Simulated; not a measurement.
**GaN (P6_3mc): Sb_N, q = 0**

Wanted: the geometry of Sb_N at charge 0 in GaN (P6_3mc), and the states that it brings. We take a cell of 72 host atoms with 1 N taken out and 1 Sb put in.

Program: an electronic-structure code. Level of theory: plane-wave PAW DFT, r2SCAN; relaxation and single points of a defect supercell. Results are calculated unless marked as measured.

## 1. The structure

The cell holds 72 atoms: 36 Ga, 35 N and 1 Sb. Its edges and angles: a = 9.550 Å, b = 9.550 Å, c = 10.368 Å, α = 90.0°, β = 90.0°, γ = 120.0°. It derives from GaN (space group P6_3mc). Nearest the centre at fractional (0.556, 0.444, 0.438): Sb35 at 0.00 Å, Ga26 at 1.95 Å, Ga58 at 1.95 Å, Ga34 at 1.95 Å, Ga33 at 1.95 Å, N28 at 3.18 Å, N32 at 3.18 Å, N60 at 3.18 Å.

Structure file:

```xyz
72
Lattice="9.5498 0.0000 0.0000 -4.7749 8.2704 0.0000 0.0000 0.0000 10.3677" Properties=species:S:1:pos:R:3 pbc="T T T"
Ga    1.5916    0.9189    2.5873
Ga    0.0000    1.8379    5.1792
N     1.5916    0.9189    4.5405
N     0.0000    1.8379    1.9486
Ga    1.5916    0.9189    7.7711
Ga    0.0000    1.8379   10.3630
N     1.5916    0.9189    9.7243
N     0.0000    1.8379    7.1324
Ga    0.0000    3.6757    2.5873
Ga   -1.5916    4.5947    5.1792
N     0.0000    3.6757    4.5405
N    -1.5916    4.5947    1.9486
Ga    0.0000    3.6757    7.7711
Ga   -1.5916    4.5947   10.3630
N     0.0000    3.6757    9.7243
N    -1.5916    4.5947    7.1324
Ga   -1.5916    6.4325    2.5873
Ga   -3.1833    7.3515    5.1792
N    -1.5916    6.4325    4.5405
N    -3.1833    7.3515    1.9486
Ga   -1.5916    6.4325    7.7711
Ga   -3.1833    7.3515   10.3630
N    -1.5916    6.4325    9.7243
N    -3.1833    7.3515    7.1324
Ga    4.7749    0.9189    2.5873
Ga    3.1833    1.8379    5.1792
N     4.7749    0.9189    4.5405
N     3.1833    1.8379    1.9486
Ga    4.7749    0.9189    7.7711
Ga    3.1833    1.8379   10.3630
N     4.7749    0.9189    9.7243
N     3.1833    1.8379    7.1324
Ga    3.1833    3.6757    2.5873
Ga    1.5916    4.5947    5.1792
Sb    3.1833    3.6757    4.5405
N     1.5916    4.5947    1.9486
Ga    3.1833    3.6757    7.7711
Ga    1.5916    4.5947   10.3630
N     3.1833    3.6757    9.7243
N     1.5916    4.5947    7.1324
Ga    1.5916    6.4325    2.5873
Ga    0.0000    7.3515    5.1792
N     1.5916    6.4325    4.5405
N     0.0000    7.3515    1.9486
Ga    1.5916    6.4325    7.7711
Ga    0.0000    7.3515   10.3630
N     1.5916    6.4325    9.7243
N     0.0000    7.3515    7.1324
Ga    7.9582    0.9189    2.5873
Ga    6.3665    1.8379    5.1792
N     7.9582    0.9189    4.5405
N     6.3665    1.8379    1.9486
Ga    7.9582    0.9189    7.7711
Ga    6.3665    1.8379   10.3630
N     7.9582    0.9189    9.7243
N     6.3665    1.8379    7.1324
Ga    6.3665    3.6757    2.5873
Ga    4.7749    4.5947    5.1792
N     6.3665    3.6757    4.5405
N     4.7749    4.5947    1.9486
Ga    6.3665    3.6757    7.7711
Ga    4.7749    4.5947   10.3630
N     6.3665    3.6757    9.7243
N     4.7749    4.5947    7.1324
Ga    4.7749    6.4325    2.5873
Ga    3.1833    7.3515    5.1792
N     4.7749    6.4325    4.5405
N     3.1833    7.3515    1.9486
Ga    4.7749    6.4325    7.7711
Ga    3.1833    7.3515   10.3630
N     4.7749    6.4325    9.7243
N     3.1833    7.3515    7.1324
```

Known beforehand: the electronic dielectric constant, (5.83, 5.83, 6.02), and the static one, (10.10, 10.10, 11.19), computed on the host (DFPT, PBEsol, on the r2SCAN cell), and a cell off the functional's own equilibrium shifts the ionic part.

The cell's shortest repeat is 9.5 Å.

## 2. Relaxation, r2SCAN

Each atom starts 0.05 Å or so off its site in a random direction: a symmetric start keeps its symmetry, and would miss off-centre moves and Jahn–Teller distortions. Forces are taken at one point at (¼, ¼, ¼).

Input file q0.relax/input.yaml:

```yaml
crystal:
  lattice:
    - [9.54981763, 0.0, 0.0]
    - [-4.77490882, 8.27038467, 0.0]
    - [0.0, 0.0, 10.36766323]
  atoms:
    - { symbol: Ga, position: [0.22222222, 0.11111111, 0.24955312] }
    - { symbol: Ga, position: [0.11111111, 0.22222222, 0.49955312] }
    - { symbol: "N", position: [0.22222222, 0.11111111, 0.43794688] }
    - { symbol: "N", position: [0.11111111, 0.22222222, 0.18794688] }
    - { symbol: Ga, position: [0.22222222, 0.11111111, 0.74955312] }
    - { symbol: Ga, position: [0.11111111, 0.22222222, 0.99955312] }
    - { symbol: "N", position: [0.22222222, 0.11111111, 0.93794688] }
    - { symbol: "N", position: [0.11111111, 0.22222222, 0.68794688] }
    - { symbol: Ga, position: [0.22222222, 0.44444444, 0.24955312] }
    - { symbol: Ga, position: [0.11111111, 0.55555556, 0.49955312] }
    - { symbol: "N", position: [0.22222222, 0.44444444, 0.43794688] }
    - { symbol: "N", position: [0.11111111, 0.55555556, 0.18794688] }
    - { symbol: Ga, position: [0.22222222, 0.44444444, 0.74955312] }
    - { symbol: Ga, position: [0.11111111, 0.55555556, 0.99955312] }
    - { symbol: "N", position: [0.22222222, 0.44444444, 0.93794688] }
    - { symbol: "N", position: [0.11111111, 0.55555556, 0.68794688] }
    - { symbol: Ga, position: [0.22222222, 0.77777778, 0.24955312] }
    - { symbol: Ga, position: [0.11111111, 0.88888889, 0.49955312] }
    - { symbol: "N", position: [0.22222222, 0.77777778, 0.43794688] }
    - { symbol: "N", position: [0.11111111, 0.88888889, 0.18794688] }
    - { symbol: Ga, position: [0.22222222, 0.77777778, 0.74955312] }
    - { symbol: Ga, position: [0.11111111, 0.88888889, 0.99955312] }
    - { symbol: "N", position: [0.22222222, 0.77777778, 0.93794688] }
    - { symbol: "N", position: [0.11111111, 0.88888889, 0.68794688] }
    - { symbol: Ga, position: [0.55555556, 0.11111111, 0.24955312] }
    - { symbol: Ga, position: [0.44444444, 0.22222222, 0.49955312] }
    - { symbol: "N", position: [0.55555556, 0.11111111, 0.43794688] }
    - { symbol: "N", position: [0.44444444, 0.22222222, 0.18794688] }
    - { symbol: Ga, position: [0.55555556, 0.11111111, 0.74955312] }
    - { symbol: Ga, position: [0.44444444, 0.22222222, 0.99955312] }
    - { symbol: "N", position: [0.55555556, 0.11111111, 0.93794688] }
    - { symbol: "N", position: [0.44444444, 0.22222222, 0.68794688] }
    - { symbol: Ga, position: [0.55555556, 0.44444444, 0.24955312] }
    - { symbol: Ga, position: [0.44444444, 0.55555556, 0.49955312] }
    - { symbol: Sb, position: [0.55555556, 0.44444444, 0.43794688] }
    - { symbol: "N", position: [0.44444444, 0.55555556, 0.18794688] }
    - { symbol: Ga, position: [0.55555556, 0.44444444, 0.74955312] }
    - { symbol: Ga, position: [0.44444444, 0.55555556, 0.99955312] }
    - { symbol: "N", position: [0.55555556, 0.44444444, 0.93794688] }
    - { symbol: "N", position: [0.44444444, 0.55555556, 0.68794688] }
    - { symbol: Ga, position: [0.55555556, 0.77777778, 0.24955312] }
    - { symbol: Ga, position: [0.44444444, 0.88888889, 0.49955312] }
    - { symbol: "N", position: [0.55555556, 0.77777778, 0.43794688] }
    - { symbol: "N", position: [0.44444444, 0.88888889, 0.18794688] }
    - { symbol: Ga, position: [0.55555556, 0.77777778, 0.74955312] }
    - { symbol: Ga, position: [0.44444444, 0.88888889, 0.99955312] }
    - { symbol: "N", position: [0.55555556, 0.77777778, 0.93794688] }
    - { symbol: "N", position: [0.44444444, 0.88888889, 0.68794688] }
    - { symbol: Ga, position: [0.88888889, 0.11111111, 0.24955312] }
    - { symbol: Ga, position: [0.77777778, 0.22222222, 0.49955312] }
    - { symbol: "N", position: [0.88888889, 0.11111111, 0.43794688] }
    - { symbol: "N", position: [0.77777778, 0.22222222, 0.18794688] }
    - { symbol: Ga, position: [0.88888889, 0.11111111, 0.74955312] }
    - { symbol: Ga, position: [0.77777778, 0.22222222, 0.99955312] }
    - { symbol: "N", position: [0.88888889, 0.11111111, 0.93794688] }
    - { symbol: "N", position: [0.77777778, 0.22222222, 0.68794688] }
    - { symbol: Ga, position: [0.88888889, 0.44444444, 0.24955312] }
    - { symbol: Ga, position: [0.77777778, 0.55555556, 0.49955312] }
    - { symbol: "N", position: [0.88888889, 0.44444444, 0.43794688] }
    - { symbol: "N", position: [0.77777778, 0.55555556, 0.18794688] }
    - { symbol: Ga, position: [0.88888889, 0.44444444, 0.74955312] }
    - { symbol: Ga, position: [0.77777778, 0.55555556, 0.99955312] }
    - { symbol: "N", position: [0.88888889, 0.44444444, 0.93794688] }
    - { symbol: "N", position: [0.77777778, 0.55555556, 0.68794688] }
    - { symbol: Ga, position: [0.88888889, 0.77777778, 0.24955312] }
    - { symbol: Ga, position: [0.77777778, 0.88888889, 0.49955312] }
    - { symbol: "N", position: [0.88888889, 0.77777778, 0.43794688] }
    - { symbol: "N", position: [0.77777778, 0.88888889, 0.18794688] }
    - { symbol: Ga, position: [0.88888889, 0.77777778, 0.74955312] }
    - { symbol: Ga, position: [0.77777778, 0.88888889, 0.99955312] }
    - { symbol: "N", position: [0.88888889, 0.77777778, 0.93794688] }
    - { symbol: "N", position: [0.77777778, 0.88888889, 0.68794688] }
  host:
    repeats: [3, 3, 2]
    atoms:
      - { symbol: Ga, position: [0.66666667, 0.33333333, 0.49910624] }
      - { symbol: Ga, position: [0.33333333, 0.66666667, 0.99910624] }
      - { symbol: "N", position: [0.66666667, 0.33333333, 0.87589376] }
      - { symbol: "N", position: [0.33333333, 0.66666667, 0.37589376] }
basis:
  ecutwfc: 500
  xc_grid: 2
hamiltonian:
  xc: r2scan
  pseudopotentials: { kind: paw, paw: { folder: soft_1 } }
kpoints:
  mp_grid: { grid: [1, 1, 1], shift: [0.25, 0.25, 0.25] }
scf:
  occupations: { method: fixed }
  max_iter: 60
output:
  forces: true
  charged_corrections:
    epsilon: [5.83, 5.83, 6.02]
    static_epsilon: [10.1, 10.1, 11.19]
    defect_position: [0.555556, 0.444444, 0.437947]
relax:
  f_tol: 0.02
  max_steps: 80
  random_displacement: { amplitude: 0.05, seed: 1923 }
checkpoint:
  write: "../q0.relax.run"
  compress: false
  write_wavefunctions: true
  write_every: 100000
```

Command:

```console
$ dft run input.yaml --threads 4 --pin off --max-ram 15073MiB --backend cpu --events-out ev --progress --plain --runs-dir out
```

Numbers of over 12 decimals in the logs are rounded to 6 here.

What it wrote:

```text
[... repeated set-up lines and file paths are left out, and long positions are rounded to six places ...]
Engine: dft, aarch64-unknown-linux-gnu
Pseudopotentials: kind: paw
Pseudopotential: Ga, paw, valence charge 13, recommended cutoff 500 eV (meta_gga), soft_1/Ga.paw
Pseudopotential: N, paw, valence charge 5, recommended cutoff 500 eV (meta_gga), soft_1/N.paw
Pseudopotential: Sb, paw, valence charge 15, recommended cutoff 500 eV (meta_gga), soft_1/Sb.paw
Functional definition: r2SCAN
  parameter k0 = 0.174
  parameter k1 = 0.065
  parameter a1 = 4.9479
  exchange = r2scan_x(k0 = k0, k1 = k1, a1 = a1)
  correlation = r2scan_c
Crystal: 72 atoms, lattice volume = 818.845 Å³
Basis set: ecut = 500 eV, 20899 PW (Γ), exchange–correlation on 144×144×160 points (8 copies of the dense FFT grid, shifted against one another)
Bands: 401, of which v1, the nominal top of the filled ones, is band 329 counted from 1 (328 counted from 0)
Symmetry: 1 space group operations
k-points: 1
Non-local potential: Ga, projectors of the file, l = 0: 2, l = 1: 2, l = 2: 3, l = 3: 1
Non-local potential: N, projectors of the file, l = 0: 2, l = 1: 2, l = 2: 1
Non-local potential: Sb, projectors of the file, l = 0: 2, l = 1: 2, l = 2: 2, l = 3: 1
PAW form: soft (Blöchl's): semilocal exchange-correlation on the pseudo side does not see the compensation charge
PAW frozen core: Ga, regenerated for the run's functional (the file was generated under x = pbe(κ = 0.804, μ = 0.219515), c = pbe(β = 0.066725))
PAW frozen core: N, regenerated for the run's functional (the file was generated under x = pbe(κ = 0.804, μ = 0.219515), c = pbe(β = 0.066725))
PAW frozen core: Sb, regenerated for the run's functional (the file was generated under x = pbe(κ = 0.804, μ = 0.219515), c = pbe(β = 0.066725))
PAW one-centre angular grid: Ga, 590 points (default); XC on 160 Gauss nodes
PAW one-centre angular grid: N, 302 points (default); XC on 160 Gauss nodes
PAW one-centre angular grid: Sb, 590 points (default); XC on 160 Gauss nodes
Initial density: superposition of atomic densities (chi_scale 0.1, normalization cell, long waves kept (reshape's long-wave potential 0.34 eV rms))
Initial wavefunctions: pseudopotential atomic-orbital guess
Functional: x = r2scan, c = r2scan; τ floored in thin density (d = 2e-4 eV/Å³)
SCF iter   1: F=—  HF=-156462.210484 eV  |F-HF|=—  |Δ(HF+E_count)|=         —  Δρ=1.13e-1  dr2=8.83e1  dr2_τ=9.91e0  ethr=3.10e-3  ⟨swp⟩=5.0  Hψ=1391  notcnv=0  defer=67
preconditioner: auto → Resta (q_TF=auto, 2.631 Å⁻¹)  ε∞=4.3  [insulator: Δε(μ)=4.529 eV  Ē_g=18.241 eV  n_scr=236 (ndim 8)  ℏωp=33.3 eV  f_vac=0.000  ε∞_Penn≈4.3]
SCF iter   2: F=—  HF=-156444.824957 eV  |F-HF|=—  |Δ(HF+E_count)|=    1.74e1  Δρ=5.08e-2  dr2=1.39e1  dr2_τ=1.23e0  ethr=3.10e-3  ⟨swp⟩=3.0  Hψ=772  notcnv=0  defer=68
SCF iter   3: F=—  HF=-156445.750988 eV  |F-HF|=—  |Δ(HF+E_count)|=   9.26e-1  Δρ=1.73e-2  dr2=2.12e0  dr2_τ=1.54e-1  ethr=2.11e-3  ⟨swp⟩=3.0  Hψ=892  notcnv=0  defer=68
SCF iter   4: F=—  HF=-156445.609402 eV  |F-HF|=—  |Δ(HF+E_count)|=   1.42e-1  Δρ=3.70e-3  dr2=8.20e-2  dr2_τ=4.22e-3  ethr=3.21e-4  ⟨swp⟩=3.0  Hψ=660  notcnv=0  defer=70
SCF iter   5: F=—  HF=-156445.665934 eV  |F-HF|=—  |Δ(HF+E_count)|=   5.65e-2  Δρ=2.20e-3  dr2=2.53e-2  dr2_τ=9.08e-4  ethr=1.25e-5  ⟨swp⟩=2.0  Hψ=770  notcnv=0  defer=70
SCF iter   6: F=—  HF=-156445.643546 eV  |F-HF|=—  |Δ(HF+E_count)|=   2.24e-2  Δρ=4.33e-4  dr2=1.76e-3  dr2_τ=5.80e-5  ethr=3.85e-6  ⟨swp⟩=2.0  Hψ=666  notcnv=0  defer=70
SCF iter   7: F=—  HF=-156445.644201 eV  |F-HF|=—  |Δ(HF+E_count)|=   6.55e-4  Δρ=1.59e-4  dr2=1.68e-4  dr2_τ=1.72e-5  ethr=2.67e-7  ⟨swp⟩=2.0  Hψ=664  notcnv=0  defer=70
SCF iter   8: F=—  HF=-156445.644236 eV  |F-HF|=—  |Δ(HF+E_count)|=   3.52e-5  Δρ=6.02e-5  dr2=2.68e-5  dr2_τ=2.86e-6  ethr=2.56e-8  ⟨swp⟩=2.0  Hψ=664  notcnv=0  defer=70
SCF iter   9: F=-156445.644233 eV  HF=-156445.644237 eV  |F-HF|=3.58e-6  |Δ(HF+E_count)|=   7.85e-7  Δρ=2.63e-5  dr2=4.66e-6  dr2_τ=2.21e-7  ethr=1.52e-9  ⟨swp⟩=5.0  Hψ=1401  notcnv=0
SCF 1 converged in 9 iterations: F = -156445.644233 eV  dr2 = 4.66e-6
  greatest PAW one-centre occupation: 0.996 electrons in one spin orbital (limit 2), on the Ga atom at site 32 (counted from 0), in its partial waves of l = 2
relax step   1: F+E_penalty+E_count = -156445.64423318 eV  Δ(F+E_penalty+E_count) = +0.000e0 eV  max|allowed force component| = 2.279e1 eV/Å  Δτ_max = 0.0000 Å  (9 SCF iters, dr2 threshold 1.00e-5 eV, accepted)
[... the SCF cycles and remarks between the steps are left out from here to the last step ...]
relax step   2: F+E_penalty+E_count = -156454.36750262 eV  Δ(F+E_penalty+E_count) = -8.723e0 eV  max|allowed force component| = 7.824e0 eV/Å  Δτ_max = 0.1949 Å  (6 SCF iters, dr2 threshold 1.00e-4 eV, accepted)
relax step   3: F+E_penalty+E_count = -156458.72482333 eV  Δ(F+E_penalty+E_count) = -4.357e0 eV  max|allowed force component| = 2.450e0 eV/Å  Δτ_max = 0.2000 Å  (7 SCF iters, dr2 threshold 1.00e-4 eV, accepted)
relax step   4: F+E_penalty+E_count = -156459.18421622 eV  Δ(F+E_penalty+E_count) = -4.594e-1 eV  max|allowed force component| = 4.384e-1 eV/Å  Δτ_max = 0.1595 Å  (6 SCF iters, dr2 threshold 1.00e-4 eV, accepted)
relax step   5: F+E_penalty+E_count = -156459.20501512 eV  Δ(F+E_penalty+E_count) = -2.080e-2 eV  max|allowed force component| = 7.902e-2 eV/Å  Δτ_max = 0.0237 Å  (5 SCF iters, dr2 threshold 1.20e-5 eV, accepted)
SCF iter   1: F=—  HF=-156459.205125 eV  |F-HF|=—  |Δ(HF+E_count)|=         —  Δρ=5.62e-4  dr2=9.74e-4  dr2_τ=3.55e-3  ethr=2.02e-6  ⟨swp⟩=4.0  Hψ=907  notcnv=0  defer=70
SCF iter   2: F=—  HF=-156459.205877 eV  |F-HF|=—  |Δ(HF+E_count)|=   7.53e-4  Δρ=2.93e-4  dr2=2.63e-4  dr2_τ=3.92e-6  ethr=1.48e-7  ⟨swp⟩=2.0  Hψ=763  notcnv=0  defer=70
SCF iter   3: F=—  HF=-156459.205881 eV  |F-HF|=—  |Δ(HF+E_count)|=   3.31e-6  Δρ=3.83e-5  dr2=1.06e-5  dr2_τ=1.55e-6  ethr=3.99e-8  ⟨swp⟩=2.0  Hψ=627  notcnv=0  defer=66
SCF iter   4: F=—  HF=-156459.206390 eV  |F-HF|=—  |Δ(HF+E_count)|=   5.09e-4  Δρ=1.98e-5  dr2=2.77e-6  dr2_τ=4.63e-7  ethr=1.61e-9  ⟨swp⟩=2.0  Hψ=659  notcnv=0  defer=66
SCF iter   5: F=—  HF=-156459.206389 eV  |F-HF|=—  |Δ(HF+E_count)|=   2.73e-7  Δρ=6.24e-6  dr2=2.93e-7  dr2_τ=1.32e-8  ethr=4.21e-10  ⟨swp⟩=2.0  Hψ=659  notcnv=0  defer=66
SCF iter   6: F=-156459.206390 eV  HF=-156459.206390 eV  |F-HF|=2.09e-8  |Δ(HF+E_count)|=   5.53e-8  Δρ=1.83e-6  dr2=2.10e-8  dr2_τ=1.49e-9  ethr=1.52e-11  ⟨swp⟩=4.0  Hψ=1387  notcnv=0
SCF 6 converged in 6 iterations: F = -156459.206390 eV  dr2 = 2.10e-8
relax step   6: F+E_penalty+E_count = -156459.20638952 eV  Δ(F+E_penalty+E_count) = -1.374e-3 eV  max|allowed force component| = 1.280e-2 eV/Å  Δτ_max = 0.0059 Å  (6 SCF iters, accepted)
NSCF: frozen V_eff on 1 k-points
the band table was solved once a step of the walk had ended and its energy, with any forces and stress, was formed, with the checks that follow a solve (1518 applications of the Hamiltonian). They found nothing against the state; [...]
iter 1 solved again at ethr=3.22e-12 eV; its pass at ethr=3.10e-3 eV (dr2=2.12e-8 eV) is discarded
SCF iter   1: F=—  HF=-156459.206390 eV  |F-HF|=—  |Δ(HF+E_count)|=         —  Δρ=1.83e-6  dr2=2.10e-8  dr2_τ=1.49e-9  ethr=3.22e-12  ⟨swp⟩=2.0  Hψ=1359  notcnv=0
SCF iter   2: F=-156459.206390 eV  HF=-156459.206390 eV  |F-HF|=3.17e-9  |Δ(HF+E_count)|=   3.67e-9  Δρ=8.65e-7  dr2=5.49e-9  dr2_τ=2.32e-10  ethr=3.20e-12  ⟨swp⟩=4.0  Hψ=1206  notcnv=0
SCF 7 converged in 2 iterations: F = -156459.206390 eV  dr2 = 5.49e-9
NSCF: frozen V_eff on 1 k-points
the band table was solved once a step of the walk had ended and its energy, with any forces and stress, was formed, with the checks that follow a solve (1123 applications of the Hamiltonian). They found nothing against the state; [...]
SCF converged after 2 iterations
Free energy (F): -156459.206390 eV
Harris-Foulkes:  -156459.206390 eV  (|F-HF|=3.17e-9)
Internal energy: -156459.206390 eV  (E = F + TS)
E sigma→0 (E₀):  -156459.206390 eV
Fermi energy:    10.611095 eV
--- Per-component energies (eV) ---
  E_band       = -482.636617
  E_kinetic    = 8728.207884
  E_local      = -51705.463225  (includes V_loc(G=0)·N_el)
  E_nonlocal   = -1550.890510
  E_hartree    = 32732.757070
  E_xc         = -4217.829699
  E_vxc        = -5073.915668  (∫ρ·V_xc dr)
  E_paw        = -81527.522575  (= ΣΔE_a)
  E_vpaw       = -16622.454261  (= ΣTr[D̂ρ^β])
  E_aug_tail   = 0.000995  (compensation charges beyond the density's cutoff)
  E_vtau       = 276.363241  (kinetic-family band-sum trace: ∫τ·v_τ [+ j·A + Jᵃ·Aᵃ] dr)
  E_ewald      = -58894.427267
  E_core_change = -24.039063  (= ΣΔE_core)
  E_smearing   = -0.000000  (= −TS)
  E_closure    = -0.000000  (closes the sum)
  Σ components = -156459.206390   (vs F -156459.206390, Δ=0.00e0)
--- Forces (eV/Å), atoms counted from 1 ---
  atom   1  Ga     0.00149587    -0.00165237    -0.00005132
  atom   2  Ga     0.00124968     0.00089521    -0.00013732
  [... 23 atoms left out ...]
  atom  26  Ga    -0.00123292     0.00479977     0.01288281
  [... 1 atom left out ...]
  atom  28  N      0.00039018    -0.00407594    -0.00778361
  [... 3 atoms left out ...]
  atom  32  N      0.00132916     0.00729829    -0.00747191
  atom  33  Ga    -0.00063095     0.00392916    -0.00251031
  atom  34  Ga     0.00351495     0.00253867     0.01224497
  atom  35  Sb    -0.00012519    -0.00159313    -0.00102257
  atom  36  N     -0.00320051     0.00188821    -0.00152667
  [... 21 atoms left out ...]
  atom  58  Ga    -0.00385422    -0.00001725     0.01151057
  [... 1 atom left out ...]
  atom  60  N      0.00390611     0.00211542    -0.00175851
  [... 3 atoms left out ...]
  atom  64  N     -0.00635197    -0.00357629    -0.00671360
  [... 8 atoms left out ...]
  max |Σ_I F_I| component: 6.62e-3 eV/Å
--- Band table (eV) ---
  k-point 0: bands = ["-17.1331", "-17.1316", "-17.1259", "-17.0552", [... 393 left out ...] "19.0971", "19.1720", "19.2670", "19.3379"]
--- Relaxed structure (6 steps of the walk, 6 accepted, 0 SCFs on fresh bases) ---
  F+E_penalty+E_count = -156459.20638952 eV   max|allowed force component| = 1.280e-2 eV/Å
  atoms:
    - { symbol: Ga, position: [0.224604, 0.110987, 0.249157] }
    - { symbol: Ga, position: [0.111899, 0.222302, 0.499405] }
    [... 23 atoms left out ...]
    - { symbol: Ga, position: [0.424517, 0.181650, 0.514991] }
    [... 1 atom left out ...]
    - { symbol: N, position: [0.440117, 0.211916, 0.174270] }
    [... 3 atoms left out ...]
    - { symbol: N, position: [0.440651, 0.213049, 0.699602] }
    - { symbol: Ga, position: [0.556403, 0.443585, 0.201084] }
    - { symbol: Ga, position: [0.424355, 0.575609, 0.514831] }
    - { symbol: Sb, position: [0.555640, 0.444291, 0.429563] }
    - { symbol: N, position: [0.440552, 0.559510, 0.174506] }
    [... 21 atoms left out ...]
    - { symbol: Ga, position: [0.818349, 0.575485, 0.514905] }
    [... 1 atom left out ...]
    - { symbol: N, position: [0.788042, 0.559804, 0.174204] }
    [... 3 atoms left out ...]
    - { symbol: N, position: [0.786887, 0.559335, 0.699534] }
    [... 8 atoms left out ...]
```

Elapsed: 3.7 min, on 4 threads of Arm Neoverse V1, shared host; peak memory 2.9 GiB.

Relaxation path:

```csv
step,energy less that of the first step (eV),largest force component (eV/Å)
1,0.0000,22.7899
2,-8.7233,7.8238
3,-13.0806,2.4501
4,-13.5400,0.4384
5,-13.5608,0.0790
6,-13.5622,0.0128
```

The atoms that moved most (Å, from the sites as typed, ahead of the random displacement, the mean shift of all atoms taken out):

```csv
atom,dx,dy,dz,length
Ga33,0.007,-0.004,-0.503,0.503
Ga34,-0.293,0.169,0.158,0.373
Ga26,-0.002,-0.332,0.159,0.369
Ga58,0.287,0.168,0.159,0.368
N60,0.072,0.038,-0.143,0.165
N28,0.003,-0.082,-0.142,0.164
N36,-0.061,0.036,-0.140,0.157
N32,0.002,-0.073,0.120,0.140
```

The largest force component ends at 0.0128 eV/Å, within the tolerance of 0.02 eV/Å. The energy fell by 13.56 eV, counted from the randomly displaced start.

Neighbours of Sb35 at the end:

```csv
atom,distance (Å)
Ga34,2.345
Ga26,2.346
Ga58,2.346
Ga33,2.369
N3,3.254
N67,3.255
N27,3.258
N59,3.258
N11,3.258
N43,3.258
N36,3.259
Ga37,3.269
N28,3.271
N60,3.272
```

(Part 1 of 2 ends here.)

[Logs are printed without paths, hosts, clocks, repeated set-up lines and the standing remarks that a program may print on its own settings, such as how far it seeks lower states.]

[Hosts, paths, dates, database ids (printed as entryN), source tags and the programs' standing remarks are cut or masked in the printed files.]

[A defect's name tells the site on which it was built; relaxed atoms can leave that site.]

[For some hosts the program warned that the k-mesh of the response run may be too coarse for force constants and the static dielectric constant; such warnings are not shown here.]
